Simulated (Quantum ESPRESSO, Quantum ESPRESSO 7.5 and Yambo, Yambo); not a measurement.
**TlBr (Pm-3m): G0W0 on several meshes in Yambo**

How does the mesh move the gap of TlBr (Pm-3m)?

Main program and level: Quantum ESPRESSO 7.5 and Yambo 5.3.0; PBE and many-body steps on it, plane waves.

**1. Starting point**

It takes space group Pm-3m (No. 221, cubic). Conventional cell: a = 3.980 Å, b = 3.980 Å, c = 3.980 Å, α = 90.00°, β = 90.00°, γ = 90.00°. Nearest to Tl lie 8 Br at 3.45 Å. Br has 8 Tl at 3.45 Å nearest. Farther neighbours and most contacts between anions are not listed.

The cell and positions come from the Crystallography Open Database and are kept as given unless a step says otherwise. Spin-orbit coupling is left out unless a step names it.

**2. Empty states on the mesh, 4×4×4 mesh, 414 bands**

This step: Quantum ESPRESSO 7.5; DFT, PBE, plane waves, norm-conserving pseudopotentials.

The sums over transitions need many empty states on a uniform mesh; this step solves for them.

pw.in reads:

```
&control
  calculation = 'nscf'
  prefix = 'x'
  outdir = 'o'
  pseudo_dir = 'pseudo'
/
&system
  ibrav = 0
  nat = 2
  ntyp = 2
  ecutwfc = 54.0
  nbnd = 414
  force_symmorphic = .true.
/
&electrons
  conv_thr = 1e-9
  electron_maxstep = 80
  diago_full_acc = .true.
  diago_thr_init = 5e-6
/
ATOMIC_SPECIES
  Tl 204.38 Tl.upf
  Br 79.904 Br.upf
CELL_PARAMETERS angstrom
  3.9800000000 0.0000000000 0.0000000000
  0.0000000000 3.9800000000 0.0000000000
  0.0000000000 0.0000000000 3.9800000000
ATOMIC_POSITIONS crystal
  Tl 0.0000000000 0.0000000000 0.0000000000
  Br 0.5000000000 0.5000000000 0.5000000000
K_POINTS automatic
  4 4 4 0 0 0
```

Run with:

```bash
$ OMP_NUM_THREADS=1 mpirun -n 4 pw.x -nk 4 -in pw.in > pw.out
```

The log of the run:

```text
Program PWSCF v.7.5 starts

     This program is part of the open-source Quantum ESPRESSO suite
     for quantum simulation of materials; please cite
         "P. Giannozzi et al., J. Phys.:Condens. Matter 21 395502 (2009);
         "P. Giannozzi et al., J. Phys.:Condens. Matter 29 465901 (2017);
         "P. Giannozzi et al., J. Chem. Phys. 152 154105 (2020);
     in publications or presentations arising from this work. More details at

     Atomic positions and unit cell read from directory:
     o/x.save/

     Message from routine setup:
[...]
57.7697  57.7697  58.2772  59.5565  64.6283  64.8592  65.0582  65.0582
     [... 40 further rows ...]
   190.3901 190.4604 190.9788 192.2717 192.6974 192.6974 193.1131 193.7604
   193.8112 193.8112 196.9290 196.9974 196.9974 197.3478

          k = 0.0000 0.2500 0.2500 (  2848 PWs)   bands (ev):

     [... further k-points ...]

     highest occupied, lowest unoccupied level (ev):     5.3267    7.1899

     XML data file, pseudopotentials, collected wavefunctions

=------------------------------------------------------------------------------=
   JOB DONE.
=------------------------------------------------------------------------------=
```

It took 94 s on 4 MPI ranks of Arm Neoverse N1, shared host; peak memory 0.67 GiB; 6.2 min of CPU time.

This step gave:

| Quantity | Value |
| --- | --- |
| gap | 1.863 eV |
| k of the valence top | 0, 0, -0.5 |
| k of the conduction bottom | 0, 0, -0.5 |
| least direct gap | 1.863 eV |
| k points computed | 10 |
| lowest point of the top converged band, above the valence top | 187.2115 eV |

On this mesh the gap is 1.863 eV.

The density comes from a self-consistent run that is not shown.

**3. Conversion and set-up**

This step: Yambo 5.3.0; conversion and set-up on PBE, plane waves, norm-conserving pseudopotentials.

The states are converted to the many-body program's format and the q mesh is built.

Run with:

```bash
$ (cd o/x.save; p2y > p2y.log; mv SAVE ../..); yambo > setup.log
```

The log of the run:

```text
 Yambo, version 5.3.0

 [02] CORE Variables Setup
 =========================

  [02.01] Unit cells
  ==================

  Cell kind             :  CUB
  Atoms in the cell     :  Tl  Br
  number of Tl atoms    :  1
  number of Br atoms    :  1

  List of atomic masses
  Mass of Tl    :  204.3800
  Mass of Br    :  79.90400

  List of atomic coordinates    : [cc]
  Tl1       :  0.000000  0.000000  0.000000  order 1
  Br1       :  3.760555  3.760555  3.760555  order 2

  Alat factors          :  7.521110  7.521110  7.521110 [a.u.]
  Direct lattice volume :  425.4473 [a.u.]
[...]
IBZ Q-points                                      :  10
 BZ  Q-points                                      :   64

 K/Q-points units:
 rlu = crystal or reduced units; cc = cartesian coordinates; iku = interal k-units

 Q [ 1]         [rlu]:  0.000000  0.000000  0.000000
 Q [ 2]         [rlu]:  0.000000  0.000000  0.250000
 Q [ 3]         [rlu]:  0.000000  0.000000 -0.500000
[...]
Q [ 8]         [rlu]:  0.250000  0.250000 -0.500000
 Q [ 9]         [rlu]:  0.250000 -0.500000 -0.500000
 Q [10]         [rlu]: -0.500000 -0.500000 -0.500000

  [03.01] X indexes
  =================

   [03.01.01] Sigma indexes
   ========================

 [06] Game Over & Game summary
```

Hardware: 1 MPI rank.

**4. 4×4×4**

Now the one-shot GW correction: screening in the RPA, then the self-energy of the levels asked for.

This step: G0W0 on PBE, plane waves, norm-conserving pseudopotentials.

gw2.in reads:

```
HF_and_locXC
gw0
dyson
ppa
em1d
rim_cut
RandQpts= 1000000
RandGvec= 1 RL
EXXRLvcs= 54 Ry
VXCRLvcs= 216 Ry
Chimod= "HARTREE"
% BndsRnXp
 1 | 175 |
%
NGsBlkXp= 10.5 Ry
% LongDrXp
 1 | 1 | 1 |
%
% GbndRnge
 1 | 175 |
%
DysSolver= "n"
ExtendOut
PPAPntXp= 27.21138 eV
% QPkrange
 3 | 3 | 9 | 12 |
 1 | 1 | 9 | 12 |
%
```

Run with:

```bash
$ OMP_NUM_THREADS=1 mpirun -n 4 yambo -F gw2.in -J gw2 -C gw2 > gw2.log
```

The log of the run:

```text
 Yambo, version 5.3.0

 [02] CORE Variables Setup
 =========================

  [... cell, symmetries and grids as in the set-up ...]

  [02.05] Energies & Occupations
  ==============================

  [X] === General ===
  [X] Electronic Temperature                        :  0.000000  0.000000 [eV K]
  [X] Bosonic    Temperature                        :  0.000000  0.000000 [eV K]
  [X] Finite Temperature mode                       : no
  [X] El. density                                   :  0.31723E+24 [cm-3]
  [X] Fermi Level                                   :  5.326677 [eV]

  [X] === Gaps and Widths ===
  [X] Conduction Band Min                           :  1.863174 [eV]
  [X] Valence Band Max                              :  0.000000 [eV]
  [X] Filled Bands                                  :  10
  [X] Empty Bands                                   :    11   414
  [X] Direct Gap                                    :  1.863174 [eV]
  [X] Direct Gap localized at k                     :  3
  [X] Indirect Gap                                  :  1.863174 [eV]
  [X] Indirect Gap between kpts                     :  3  3
  [X] Last valence band width                       :  1.915183 [eV]
  [X] 1st conduction band width                     :  5.157283 [eV]

 [03] Transferred momenta grid and indexing
 ==========================================

 IBZ Q-points                                      :  10
 BZ  Q-points                                      :   64

 K/Q-points units:
 rlu = crystal or reduced units; cc = cartesian coordinates; iku = interal k-units

 Q [ 1]         [rlu]:  0.000000  0.000000  0.000000
 Q [ 2]         [rlu]:  0.000000  0.000000  0.250000
 Q [ 3]         [rlu]:  0.000000  0.000000 -0.500000
 Q [ 4]         [rlu]:  0.000000  0.250000  0.250000
 Q [ 5]         [rlu]:  0.000000  0.250000 -0.500000
 Q [ 6]         [rlu]:  0.000000 -0.500000 -0.500000
 Q [ 7]         [rlu]:  0.250000  0.250000  0.250000
 Q [ 8]         [rlu]:  0.250000  0.250000 -0.500000
 Q [ 9]         [rlu]:  0.250000 -0.500000 -0.500000
 Q [10]         [rlu]: -0.500000 -0.500000 -0.500000

 [04] Coloumb potential Random Integration (RIM)
 ===============================================

  [04.01] RIM initialization
  ==========================

  * Diagonal components only detected *

  8 x (sBL volume)        :  0.072879 [a.u.]
  sBZ random points       :  1000000
  Points outside the sBZ  :   7992674
  RL volume               :  0.583034 [a.u.]
  Integrated volume       :  0.583568 [a.u.]

  [04.02] RIM integrals
  =====================

  Gamma point sphere radius             :  0.075768 [a.u.]
  Points outside the sphere             :   799758
  [Int_sBZ(q=0) 1/q^2]*(Vol_sBZ)^(-1/3) =:  7.677921
                                 should be <:  7.795600

  Summary of Coulomb integrals for non-metallic bands |Q|[au] RIM/Bare

  Q [1] 0.100000E-4 0.984904 * Q [2] 0.208852 1.050352
  Q [4] 0.295361 1.048056 * Q [7] 0.361742 1.034451
  Q [3] 0.417703 1.019613 * Q [5] 0.467007 1.017752
  Q [8] 0.511580 1.015471 * Q [6] 0.590722 1.012155
  Q [9] 0.626555 1.010963 * Q [10] 0.723483 1.008585

 [WARNING] [Xp] User bands 1-175 break level degeneracy

 [05] Dipoles
 ============

  [05.01] Setup: observables and procedures
  =========================================

 [06] Dynamic Dielectric Matrix (PPA)
 ====================================

 [WR./gw2//ndb.pp]---------------------------------------------------------------
  Brillouin Zone Q/K grids (IBZ/BZ)                :   10   64   10   64
  RL vectors                                       :   3695 [WF]
  Coulomb cutoff potential                         : none
  Electronic Temperature                           :  0.000000 [K]
  Bosonic    Temperature                           :  0.000000 [K]
  PPA    diel. fun.  energies                      : Perdew, Burke & Ernzerhof(X)+Perdew, Burke & Ernzerhof(C)
  wavefunctions                                    : Perdew, Burke & Ernzerhof(X)+Perdew, Burke & Ernzerhof(C)
  Global Gauge                                     : length
  X matrix size                                    :  257
  X band range                                     :    1  175
  X e/h energy range                               : -1.000000 -1.000000 [eV]
  X Time ordering                                  : R
  X Hxc Kernel                                     : HARTREE
  X Drude frequency                                :  0.000000  0.000000
  X poles                                          :  100.0000 [o/o]
  RL vectors in the sum                            :   3695
  [r,Vnl] included                                 : yes
  Field direction                                  :  0.577350E-5  0.577350E-5  0.577350E-5
  BZ energy Double Grid                            : no
  BZ energy DbGd points                            : 0
  BZ Q point size factor                           : -1.000000
  X Optical Averaged directions                    : none

 [07] Local Exchange-Correlation + Non-Local Fock
 ================================================

 [VXC] Plane waves :  22887
 [EXS] Plane waves :  2945

 QP @ state[ 1 ] K range:  1  1
 QP @ state[ 1 ] b range:   9  12
 QP @ state[ 2 ] K range:  3  3
 QP @ state[ 2 ] b range:   9  12

 [xc] Functional : Perdew, Burke & Ernzerhof(X)+Perdew, Burke & Ernzerhof(C)
 [xc] LIBXC used to calculate xc functional
  PP Number of Atomic Species                      :  2
  NLCC RL compoments                               :  22887
  PP Number of Atomic Species                      :  2
  NLCC RL compoments                               :  22887

 [xc] E_xc :  -9.261713 [Ha]
      E_xc :  -18.52343 [Ry]

  Local XC kind (lXC) : Perdew, Burke & Ernzerhof(X)+Perdew, Burke & Ernzerhof(C)
  Non-Local XC kind (nlXC) : Hartree-Fock

  Corrections @ K [1] :  [eV]
 <9|nlXC|9> = -16.00625 -0.48839E-17 <9|lXC|9> = -12.37928 -0.94408E-16
 <10|nlXC|10> = -16.00609  0.71274E-17 <10|lXC|10> = -12.37928  0.000000
 <11|nlXC|11> = -3.671620  0.82725E-18 <11|lXC|11> = -8.095843  0.23602E-16
 <12|nlXC|12> = -3.671620 -0.11257E-17 <12|lXC|12> = -8.095843  0.000000

  Corrections @ K [3] :  [eV]
 <9|nlXC|9> = -16.40698  0.12238E-16 <9|lXC|9> = -13.03932 -0.94408E-16
 <10|nlXC|10> = -15.67724 -0.10554E-16 <10|lXC|10> = -13.33742 -0.70806E-16
 <11|nlXC|11> = -5.861736 -0.79236E-19 <11|lXC|11> = -8.630644  0.47204E-16
 <12|nlXC|12> = -5.882919 -0.86902E-18 <12|lXC|12> = -9.444452 -0.28323E-15

 [08] Dyson equation: Newton solver
 ==================================

  [08.01] G0W0 (W PPA)
  ====================

  [  GW  ] Bands range     :    1  175
  [GW/PPA] G damping       :  0.100000 [eV]

  QP @ state[ 1 ] K range:  1  1
  QP @ state[ 1 ] b range:   9  12
  QP @ state[ 2 ] K range:  3  3
  QP @ state[ 2 ] b range:   9  12

   Sc/G bands                                       :    1  175
   Sc/G damping                                     :  0.100000 ev
   Sc bands terminator                              : no
   Sx RL components                                 :  2945

   QP @ state[ 1 ] K range                          :  1  1
   QP @ state[ 1 ] b range                          :   9  12
   QP @ state[ 2 ] K range                          :  3  3
   QP @ state[ 2 ] b range                          :   9  12
   GF energies kind                                 : Perdew, Burke & Ernzerhof(X)+Perdew, Burke & Ernzerhof(C)
   GF WF`s kind                                     : Perdew, Burke & Ernzerhof(X)+Perdew, Burke & Ernzerhof(C)
   Xs energies kind                                 : Perdew, Burke & Ernzerhof(X)+Perdew, Burke & Ernzerhof(C)
   Xs WF`s kind                                     : Perdew, Burke & Ernzerhof(X)+Perdew, Burke & Ernzerhof(C)

 [11] Game Over & Game summary
```

This step gave:

- G0W0 gap on the points computed: 2.844 eV
- starting gap on the mesh: 1.863 eV
- k of the valence top: 0, 0, -0.5
- k of the conduction bottom: 0, 0, -0.5
- least direct G0W0 gap on the computed points: 2.844 eV
- Z at the valence top: 0.8059
- Z at the conduction bottom: 0.8314

The gap on the mesh goes from 1.86 eV to 2.84 eV, a correction of +0.98 eV.

**5. Empty states on the mesh, 2×2×2 mesh, 175 bands**

This step: Quantum ESPRESSO 7.5; DFT, PBE, plane waves, norm-conserving pseudopotentials.

Changes to pw.in since step 2:

```diff
@@ -11,3 +11,3 @@
   ecutwfc = 54.0
-  nbnd = 414
+  nbnd = 175
   force_symmorphic = .true.
@@ -31,2 +31,2 @@
 K_POINTS automatic
-  4 4 4 0 0 0
+  2 2 2 0 0 0
```

Run with:

```bash
$ OMP_NUM_THREADS=1 mpirun -n 4 pw.x -nk 4 -in pw.in > pw.out
```

The log of the run:

```text
[banner, memory and clock lines left out]
Program PWSCF v.7.5 starts

     Atomic positions and unit cell read from directory:
     o/x.save/

     Message from routine setup:
     using ibrav=0 with symmetry is DISCOURAGED, use correct ibrav instead

     G-vector sticks info

     bravais-lattice index     =            0
     lattice parameter (alat)  =       7.5211  a.u.
     unit-cell volume          =     425.4473 (a.u.)^3
     number of atoms/cell      =            2
     number of atomic types    =            2
     number of electrons       =        20.00
[...]
[... 10 further rows ...]
[...]
104.8996 104.9944 104.9944 105.8973 106.0354 106.3026 107.7291

          k = 0.0000-0.5000-0.5000 (  2832 PWs)   bands (ev):

[...]
59.2722  59.8807  59.8807  60.7603  61.8000  61.8000  62.0061  62.6561
     [... 10 further rows ...]
   102.2390 102.7647 102.7647 104.7127 105.1886 105.1886 105.6259 106.3260
   108.0868 108.1886 108.3606 109.0818 109.0818 109.0931 109.0931

          k =-0.5000-0.5000-0.5000 (  2872 PWs)   bands (ev):

     highest occupied, lowest unoccupied level (ev):     5.3267    7.1899

     XML data file, pseudopotentials, collected wavefunctions
```

Run time: 7.9 s. Hardware: 4 MPI ranks; peak memory 0.36 GiB; 31 s of CPU time.

Numbers from this step:

| Quantity | Value |
| --- | --- |
| gap | 1.863 eV |
| k of the valence top | 0, 0, -0.5 |
| k of the conduction bottom | 0, 0, -0.5 |
| least direct gap | 1.863 eV |
| k points computed | 4 |
| lowest point of the top converged band, above the valence top | 100.3108 eV |

On this mesh the gap is 1.863 eV.

[end of part 1 of 2]

[Paths, hosts, dates, memory and timing lines, banners, echoed tables and standing remarks are left out of the program output.]

[Logs are printed without paths, hosts, clocks, repeated set-up lines and the standing remarks that a program may print on its own settings, such as how far it seeks lower states.]

[Runs of the session that timed out or met a known fault of the program may be left out.]

[Hosts, paths, dates, database ids (printed as entryN), source tags and the programs' standing remarks are cut or masked in the printed files.]
